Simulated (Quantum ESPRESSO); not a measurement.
# AlN (Fm-3m): interpolated phonons against the q mesh, part 3 of 4

Aim: what coarser q meshes make of the phonon bands of AlN (Fm-3m).

Quantum ESPRESSO 7.5; DFT LDA, scalar-relativistic, plane waves, GBRV ultrasoft pseudopotentials.

So far, highest frequency (cm⁻¹): step 7 (interpolated phonon bands) 891. The relaxed cell has a = 4.018 Å (conventional setting).

## Step 9: Zone-centre analysis

A rigid shift of the crystal must cost nothing, but grids and finite bases break this; the acoustic sum rule is imposed before the matrix is diagonalised again. With Born charges the intensities follow, and the static dielectric tensor.

Input file dynmat.in:

```
&INPUT
  fildyn = 'x.dyn1'
  asr    = 'simple'
  lperm  = .true.
/
```

Started as:

```bash
$ dynmat.x -in dynmat.in > dynmat.out
```

Numbers of over 12 decimals in the logs are rounded to 6 here.

Log:

```text
[banner, memory and clock lines left out]
Program DYNMAT v.7.5

     Reading Dynamical Matrix from file x.dyn1
     ...Force constants read
     ...epsilon and Z* read
     A direction for q was not specified:TO-LO splitting will be absent

     Polarizability (A^3 units)
     multiply by 0.422010 for Clausius-Mossotti correction
         5.300738   -0.000000   -0.000000
        -0.000000    5.300738    0.000000
        -0.000000   -0.000000    5.300738

     IR activities are in (D/A)^2/amu units

# mode   [cm-1]    [THz]      IR
    1     -0.00   -0.0000    0.0000
    2      0.00    0.0000    0.0000
    3      0.00    0.0000    0.0000
    4    476.51   14.2856   22.0192
    5    476.51   14.2856   22.0192
    6    476.51   14.2856   22.0192

Electronic dielectric permittivity tensor (relative, adimensional)
         5.108839   -0.000000   -0.000000
        -0.000000    5.108839    0.000000
        -0.000000   -0.000000    5.108839

 ... with zone-center polar mode contributions
        17.866639    0.000000    0.000000
         0.000000   17.866639    0.000000
         0.000000    0.000000   17.866639
```

Wall time 0.74 s (1 thread of Intel Xeon 6975P-C (Granite Rapids), shared host).

Numbers from this step:

```
mean static dielectric constant : 17.87
```

Zone-centre frequencies as printed; negative means imaginary. Modes:

| mode | frequency (cm⁻¹) |
| --- | --- |
| 1 | 0 |
| 2 | 0 |
| 3 | 0 |
| 4 | 476.5 |
| 5 | 476.5 |
| 6 | 476.5 |

Degenerate modes summed, no LO-TO term. Lines of the infrared spectrum (strongest = 100):

| position (cm⁻¹) | lines merged | label | IR intensity, relative |
| --- | --- | --- | --- |
| 477 | 3 | T1u | 100 |

Static dielectric tensor (ions relaxed, fixed cell):

```
17.87  0.00  0.00
 0.00 17.87  0.00
 0.00  0.00 17.87
```

The rule moves no optical mode by more than 0.1 cm⁻¹.

## Step 10: The LO-TO splitting (1 0 0)

A longitudinal polar mode sets up a macroscopic field that stiffens it; the term hangs on the direction from which q goes to zero.

Input file dynmat.in:

```
&INPUT
  fildyn = 'x.dyn1'
  asr    = 'simple'
  q(1)   = 1.0
  q(2)   = 0.0
  q(3)   = 0.0
/
```

Started as:

```bash
$ dynmat.x -in dynmat.in > dynmat.out
```

Log:

```text
[banner, memory and clock lines left out]
Program DYNMAT v.7.5

     Reading Dynamical Matrix from file x.dyn1
     ...Force constants read
     ...epsilon and Z* read

     Polarizability (A^3 units)
     multiply by 0.422010 for Clausius-Mossotti correction
         5.300738   -0.000000   -0.000000
        -0.000000    5.300738    0.000000
        -0.000000   -0.000000    5.300738

     IR activities are in (D/A)^2/amu units

# mode   [cm-1]    [THz]      IR
    1     -0.00   -0.0000    0.0000
    2      0.00    0.0000    0.0000
    3      0.00    0.0000    0.0000
    4    476.51   14.2856   22.0192
    5    476.51   14.2856   22.0192
    6    891.12   26.7151   22.0192
```

It took 0.74 s on 1 thread.

Read from the output:

```
highest mode moved by the LO-TO term : 891.1 cm⁻¹
```

Zone-centre frequencies as printed; negative means imaginary. Modes:

| mode | frequency (cm⁻¹) |
| --- | --- |
| 1 | 0 |
| 2 | 0 |
| 3 | 0 |
| 4 | 476.5 |
| 5 | 476.5 |
| 6 | 891.1 |

The field moves one mode, from 476 to 891 cm⁻¹; the others stay.

## Step 11: Phonons on a q mesh, q mesh 1×1×1

Linear response treats each wavevector in the unit cell, with no supercell; the 1×1×1 mesh fixes the range of the force constants to be had.

It starts from a fresh copy of the ground state of step 4.

Input file ph.in:

```
phonons
&INPUTPH
  prefix = 'x'
  outdir = './tmp'
  fildyn = 'x.dyn'
  tr2_ph = 1.0d-18
  epsil  = .true.
  ldisp  = .true.
  nq1    = 1
  nq2    = 1
  nq3    = 1
/
```

Started as:

```bash
$ OMP_NUM_THREADS=1 mpirun -n 2 ph.x -nk 2 -in ph.in > ph.out
```

Log:

```text
[banners, grids, parts of the stress and lines that vanish by symmetry left out]
[banner, memory and clock lines left out]
Program PHONON v.7.5

[...]
Exchange-correlation= PZ
                           (   1   1   0   0   0   0   0)
[...]
(   1 q-points):
[...]
kinetic-energy cut-off    =      45.0000  Ry
     charge density cut-off    =     270.0000  Ry
     convergence threshold     =      1.0E-18
[...]
Exchange-correlation= PZ
                           (   1   1   0   0   0   0   0)
[...]
q = (   0.0000000   0.0000000   0.0000000 )
     49 Sym.Ops. (with q -> -q+G )
     G cutoff =  197.1045  (   8099 G-vectors)     FFT grid: ( 30, 30, 30)
     G cutoff =  131.4030  (   4477 G-vectors)  smooth grid: ( 24, 24, 24)
     number of k points=    29
[...]
Mode symmetry, O_h (m-3m)  point group:
[...]
Dielectric constant
[...]
End of electric fields calculation
[...]
Ez  (       -0.00000       -0.00000        2.96004 )
           atom    2  N     Mean Z*:       -2.97292
      Ex  (       -2.97292       -0.00000        0.00000 )
      Ey  (       -0.00000       -2.97292       -0.00000 )
      Ez  (       -0.00000       -0.00000       -2.97292 )
          Effective charges Sum: Mean:       -0.01288
[...]
Effective charges (d Force / dE) in cartesian axis with asr applied:
           atom    1  Al    Mean Z*:        2.96648
[...]
atom    2  N     Mean Z*:       -2.96648
[...]
Effective charges (d P / du) in cartesian axis
[...]
q = (    0.000000000   0.000000000   0.000000000 )
[...]
freq (    1) =      -0.192351 [THz] =      -6.416127 [cm-1]
     freq (    2) =      -0.192351 [THz] =      -6.416127 [cm-1]
     freq (    3) =      -0.192351 [THz] =      -6.416127 [cm-1]
     freq (    4) =      14.283985 [THz] =     476.462449 [cm-1]
     freq (    5) =      14.283985 [THz] =     476.462449 [cm-1]
     freq (    6) =      14.283985 [THz] =     476.462449 [cm-1]
[...]
Mode symmetry, O_h (m-3m)  point group:
     freq (   1-   3) =         -6.4  [cm-1]   --> T_1u G_15  G_4- I
     freq (   4-   6) =        476.5  [cm-1]   --> T_1u G_15  G_4- I
```

The job ended after 10 s (2 MPI ranks; 20 s of CPU time).

This step gave:

- lowest mode on the q mesh (acoustic ones at the zone centre apart): 476.5 cm⁻¹

Frequencies (cm⁻¹) at each irreducible wavevector; negative means imaginary. Frequencies by wavevector:

```
q (fractions)  star  mode 1  mode 2  mode 3  mode 4  mode 5  mode 6
        0 0 0     1   -6.42   -6.42   -6.42   476.5   476.5   476.5
```

## Step 12: Fourier transform to real space, q mesh 1×1×1

The dynamical matrices of the mesh are Fourier-transformed to force constants in real space, after the long-range dipole part is taken out.

Input file q2r.in:

```
&INPUT
  fildyn = 'x.dyn'
  zasr   = 'crystal'
  flfrc  = 'x.fc'
/
```

Started as:

```bash
$ q2r.x < q2r.in > q2r.out
```

Log:

```text
[banners, grids, parts of the stress and lines that vanish by symmetry left out]
[banner, memory and clock lines left out]
Program Q2R v.7.5

  reading grid info from file x.dyn0

  reading force constants from file x.dyn1
 macroscopic fields = T
   5.10884  -0.00000  -0.00000
  -0.00000   5.10884   0.00000
[...]
na=            1
[...]
na=            2
[...]
-0.00000  -2.97292  -0.00000
  -0.00000  -0.00000  -2.97292
  Norm of the difference between old and new effective charges:    0.015774
  alpha Ewald:   0.730017
  nqs=            1
 q=   0.00000000  0.00000000  0.00000000

      q-space grid ok, #points =    1

      fft-check success (sum of imaginary terms < 10^-12)
```

The job ended after 0.71 s (1 thread).

## Step 13: Dispersion, q mesh 1×1×1

From the force constants any wavevector is cheap; points of the mesh come back as solved, but for the sum rule and, in polar crystals, the LO-TO term at Γ; the rest is interpolation.

Input file matdyn.in:

```
&INPUT
  asr              = 'crystal'
  flfrc            = 'x.fc'
  flfrq            = 'x.freq'
  flvec            = 'x.modes'
  q_in_band_form   = .true.
  q_in_cryst_coord = .true.
/
8
  0.0000000   0.0000000   0.0000000  12  ! GAMMA
  0.0000000   0.5000000   0.5000000  12  ! X
  0.0000000   0.6250000   0.3750000   1  ! U
 -0.3750000   0.3750000  -0.0000000  12  ! K
  0.0000000   0.0000000   0.0000000  12  ! GAMMA
  0.0000000   0.5000000  -0.0000000  12  ! L
 -0.2500000   0.5000000   0.2500000  12  ! W
  0.0000000   0.5000000   0.5000000   1  ! X
```

Started as:

```bash
$ matdyn.x -in matdyn.in > matdyn.out
```

Log:

```text
[banner, memory and clock lines left out]
Program MATDYN v.7.5

 mass for atomic type   1 not given; uses mass from file x.fc
 mass for atomic type   2 not given; uses mass from file x.fc
 Norm of the difference between old and new effective charges:    4.16e-17

 Norm of the difference between old and new force-constants:   0.000110627
```

Run time: 0.75 s. Hardware: 1 thread.

Matdyn.x, sum rule crystal. The phonon branches at the labelled points (cm⁻¹):

```csv
point,branch 1,branch 2,branch 3,branch 4,branch 5,branch 6
Γ,0,0,0,476,476,891
halfway,182,182,184,440,440,806
X,250,250,258,405,405,630
halfway,258,258,267,401,401,621
U,273,273,291,390,390,595
jump to K,273,273,330,390,390,574
halfway,202,202,204,432,432,793
Γ,0,0,0,476,476,891
halfway,171,171,172,445,445,824
L,278,278,314,387,387,650
halfway,278,278,313,387,387,627
W,278,278,311,387,387,566
halfway,264,264,275,397,397,612
X,250,250,258,405,405,630
```

The phonon branches as a text plot (rows in cm⁻¹):

```
    873 |****                      ********
    835 |    **                  **        **
    798 |      *                *            *
    761 |       **             *              **
    724 |         *           *                 *
    687 |          *         *
    650 |           *       *                    *****
    613 |            *******                          ***    ****
    576 |                                                ****
    538 |
    501 |
    464 |******                   **********
    427 |      *****           ***          ****
    390 |           ***********                 *****************
    353 |
    316 |                 ***                    ***********
    278 |             ********                  ****************
    241 |        *******      **              **               **
    204 |       **              *            **
    167 |     **                 *          *
    130 |    *                    *       **
     93 |   *                      *     *
     56 |  *                        *   *
     19 |**                          ***
         Γ           X  U|K            Γ         L        W     X
```

## Step 14: Density of states, q mesh 1×1×1

Sums over the zone need many more wavevectors than were solved, so the interpolation is sampled on a dense mesh.

Input file matdyn.in:

```
&INPUT
  asr    = 'crystal'
  flfrc  = 'x.fc'
  dos    = .true.
  fldos  = 'x.dos'
  nk1    = 19
  nk2    = 19
  nk3    = 19
  deltaE = 1.0
/
```

Started as:

```bash
$ matdyn.x -in matdyn.in > matdyn.out
```

Log:

```text
[banner, memory and clock lines left out]
Program MATDYN v.7.5

 mass for atomic type   1 not given; uses mass from file x.fc
 mass for atomic type   2 not given; uses mass from file x.fc
 Norm of the difference between old and new effective charges:    4.16e-17

 Norm of the difference between old and new force-constants:   0.000110627
```

The job ended after 16 s (1 thread).

The phonon density of states has structure finer than the step of the table below, so its rows give means over 50 cm⁻¹, whole bins alone (the curve runs from 0 to 890 cm⁻¹). Peaks (cm⁻¹: height): total 275.0: 0.0776, 390.0: 0.0885; Al 275.0: 0.0749; N 390.0: 0.0859.

Tetrahedra. Table of phonon density of states by wavenumber; means over each step; values in 1/cm⁻¹/cell:

```csv
wavenumber (cm⁻¹),total,Al,N
50,3.4e-4,2.3e-4,1.1e-4
100,0.00151,0.00102,5.0e-4
150,0.00390,0.00269,0.00120
200,0.00897,0.00656,0.00241
250,0.0288,0.0248,0.00393
300,0.0130,0.0113,0.00168
350,0.00376,0.00320,5.6e-4
400,0.0322,0.00302,0.0292
450,0.00831,0.00232,0.00599
500,8.1e-4,8.2e-5,7.2e-4
550,0.00268,4.2e-4,0.00227
600,0.00344,7.1e-4,0.00273
650,0.00298,7.3e-4,0.00224
700,0.00272,7.7e-4,0.00195
750,0.00335,0.00102,0.00232
800,0.00245,7.9e-4,0.00166
850,0.00146,4.8e-4,9.7e-4
```

## Step 15: The two compared: q mesh 4x4x4 and q mesh 1x1x1

Numbers from this step:

* root-mean-square difference on the path: 136.6 cm⁻¹
* largest difference on the path: 302.5 cm⁻¹

The two runs side by side. Further quantities:

```
                 quantity  q mesh 4x4x4  q mesh 1x1x1
CPU time (s, shared host)           380            24
```

## Step 16: Linear response on the mesh, q mesh 2×2×2

Linear response treats each wavevector in the unit cell, with no supercell; the 2×2×2 mesh fixes the range of the force constants to be had.

It starts from a fresh copy of the ground state of step 4.

ph.in: that of step 11 with these lines changed.

```diff
@@ -8,5 +8,5 @@
   ldisp  = .true.
-  nq1    = 1
-  nq2    = 1
-  nq3    = 1
+  nq1    = 2
+  nq2    = 2
+  nq3    = 2
 /
```

Started as:

```bash
$ OMP_NUM_THREADS=1 mpirun -n 2 ph.x -nk 2 -in ph.in > ph.out
```

Log:

```text
[banners, grids, parts of the stress and lines that vanish by symmetry left out]
[banner, memory and clock lines left out]
Program PHONON v.7.5

[...]
Exchange-correlation= PZ
                           (   1   1   0   0   0   0   0)
[...]
(   3 q-points):
[...]
kinetic-energy cut-off    =      45.0000  Ry
     charge density cut-off    =     270.0000  Ry
     convergence threshold     =      1.0E-18
[...]
Exchange-correlation= PZ
                           (   1   1   0   0   0   0   0)
[...]
q = (   0.0000000   0.0000000   0.0000000 )
     49 Sym.Ops. (with q -> -q+G )
     G cutoff =  197.1045  (   8099 G-vectors)     FFT grid: ( 30, 30, 30)
     G cutoff =  131.4030  (   4477 G-vectors)  smooth grid: ( 24, 24, 24)
     number of k points=    29
[...]
Mode symmetry, O_h (m-3m)  point group:
[...]
Dielectric constant
[...]
End of electric fields calculation
[...]
Representation #   1 mode #   1
[...]
Convergence has been achieved
     Representation #   2 mode #   2
[...]
Convergence has been achieved
     Representation #   3 modes #   3   4
[...]
End of self-consistent calculation
     Convergence has been achieved
     Representation #   4 modes #   5   6
[...]
End of self-consistent calculation
     Convergence has been achieved
[...]
q = (    0.000000000  -0.707106781   0.000000000 )
[...]
freq (    1) =       9.967631 [THz] =     332.484367 [cm-1]
     freq (    2) =       9.967631 [THz] =     332.484367 [cm-1]
     freq (    3) =      14.259877 [THz] =     475.658307 [cm-1]
     freq (    4) =      17.370270 [THz] =     579.409851 [cm-1]
     freq (    5) =      17.370270 [THz] =     579.409851 [cm-1]
     freq (    6) =      21.850051 [THz] =     728.839253 [cm-1]
[...]
Mode symmetry, D_4h(4/mmm) point group:
     freq (   1-   2) =        332.5  [cm-1]   --> E_u  X_5' M_5'
     freq (   3-   3) =        475.7  [cm-1]   --> A_2u X_4' M_4'
     freq (   4-   5) =        579.4  [cm-1]   --> E_u  X_5' M_5'
     freq (   6-   6) =        728.8  [cm-1]   --> A_2u X_4' M_4'
```

Wall time 35 s (2 MPI ranks); 69 s of CPU time.

This step gave:

```
lowest mode on the q mesh (acoustic ones at the zone centre apart) : 310.0 cm⁻¹
```

Frequencies (cm⁻¹) at each irreducible wavevector; negative means imaginary. Frequencies by wavevector:

```csv
q (fractions),star,mode 1,mode 2,mode 3,mode 4,mode 5,mode 6
0 0 0,1,-6.42,-6.42,-6.42,476.5,476.5,476.5
0 0 -0.5,4,310,310,458.4,458.4,685.8,761.7
0 -0.5 -0.5,3,332.5,332.5,475.7,579.4,579.4,728.8
```

## Step 17: Fourier transform to real space, q mesh 2×2×2

The dynamical matrices of the mesh are Fourier-transformed to force constants in real space, after the long-range dipole part is taken out.

q2r.in is that of step 12.

Started as:

```bash
$ q2r.x < q2r.in > q2r.out
```

Log:

```text
[banners, grids, parts of the stress and lines that vanish by symmetry left out]
[banner, memory and clock lines left out]
Program Q2R v.7.5

  reading grid info from file x.dyn0

  reading force constants from file x.dyn1
 macroscopic fields = T
   5.10884   0.00000  -0.00000
   0.00000   5.10884  -0.00000
[...]
na=            1
[...]
na=            2
[...]
-0.00000  -2.97292   0.00000
  -0.00000   0.00000  -2.97292
  Norm of the difference between old and new effective charges:    0.015774
  alpha Ewald:   0.730017
  nqs=            1
 q=   0.00000000  0.00000000  0.00000000
  reading force constants from file x.dyn2
  alpha Ewald:   0.730017
  nqs=            4
 q=   0.35355339 -0.35355339  0.35355339
[...]
reading force constants from file x.dyn3
  alpha Ewald:   0.730017
  nqs=            3
[...]
q=  -0.70710678  0.00000000  0.00000000
 q=   0.00000000  0.00000000  0.70710678

      q-space grid ok, #points =    8

      fft-check warning: sum of imaginary terms = 7.918075E-09
```

Elapsed: 0.75 s, on 1 thread.

## Step 18: Dispersion, q mesh 2×2×2

From the force constants any wavevector is cheap; points of the mesh come back as solved, but for the sum rule and, in polar crystals, the LO-TO term at Γ; the rest is interpolation.

Input file matdyn.in:

```
&INPUT
  asr              = 'crystal'
  flfrc            = 'x.fc'
  flfrq            = 'x.freq'
  flvec            = 'x.modes'
  q_in_band_form   = .true.
  q_in_cryst_coord = .true.
/
8
  0.0000000   0.0000000   0.0000000  12  ! GAMMA
  0.0000000   0.5000000   0.5000000  12  ! X
  0.0000000   0.6250000   0.3750000   1  ! U
 -0.3750000   0.3750000  -0.0000000  12  ! K
  0.0000000   0.0000000   0.0000000  12  ! GAMMA
  0.0000000   0.5000000  -0.0000000  12  ! L
 -0.2500000   0.5000000   0.2500000  12  ! W
  0.0000000   0.5000000   0.5000000   1  ! X
```

Started as:

```bash
$ matdyn.x -in matdyn.in > matdyn.out
```

Log:

```text
[banner, memory and clock lines left out]
Program MATDYN v.7.5

 mass for atomic type   1 not given; uses mass from file x.fc
 mass for atomic type   2 not given; uses mass from file x.fc
 Norm of the difference between old and new effective charges:    4.16e-17

 Norm of the difference between old and new force-constants:   3.91124e-05
```

Elapsed: 0.73 s, on 1 thread.

Matdyn.x, sum rule crystal. The phonon branches at the labelled points (cm⁻¹):

| point | branch 1 | branch 2 | branch 3 | branch 4 | branch 5 | branch 6 |
| --- | --- | --- | --- | --- | --- | --- |
| Γ | 0 | 0 | 0 | 476 | 476 | 891 |
| halfway | 274 | 274 | 418 | 522 | 522 | 785 |
| X | 332 | 332 | 476 | 579 | 579 | 729 |
| halfway | 325 | 377 | 473 | 571 | 594 | 714 |
| U | 308 | 461 | 470 | 546 | 630 | 676 |
| jump to K | 308 | 461 | 470 | 546 | 630 | 676 |
| halfway | 245 | 315 | 446 | 465 | 535 | 814 |
| Γ | 0 | 0 | 0 | 476 | 476 | 891 |
| halfway | 226 | 226 | 430 | 465 | 465 | 858 |
| L | 310 | 310 | 458 | 458 | 686 | 762 |
| halfway | 311 | 372 | 510 | 561 | 598 | 712 |
| W | 400 | 432 | 432 | 571 | 644 | 644 |
| halfway | 366 | 369 | 468 | 576 | 597 | 701 |
| X | 332 | 332 | 476 | 579 | 579 | 729 |

The phonon branches as a text plot (rows in cm⁻¹):

```
    873 |****                     ***********
    835 |    *                   *           **
    798 |     **               **              **
    761 |       *             *                  ****
    724 |        *******     *                       **       ***
    687 |               **  *                    ***   **   **
    650 |                 **                    *   *    ***
    613 |               **  **                       ****   **
    576 |         *******     *                *      *  ********
    538 |      ***       ********             *      * **
    501 |   ***   **      **** * ****        *      *** *
    464 |***    **  ********  ***********************    *  *****
    427 |      *            **   *          *           ****
    390 |               *     *                       **  ****
    353 |     *       **       *  *        *         *  **    **
    316 |    *  ************    *         *     ********        *
    278 |      *            **** * *          **
    241 |   * *                 *        *  **
    204 |    *                   **        *
    167 |  **                     ***   * *
    130 |                          **    *
     93 | **                        *** *
     56 | *                          **
     19 |*                             *
         Γ           X  U|K            Γ         L        W     X
```

(Continued in part 4 of 4.)

[Host names and launcher messages were left out of these logs when they were recorded.]

[Logs are printed without paths, hosts, clocks, repeated set-up lines and the standing remarks that a program may print on its own settings, such as how far it seeks lower states.]

[Hosts, paths, dates, database ids (printed as entryN), source tags and the programs' standing remarks are cut or masked in the printed files.]
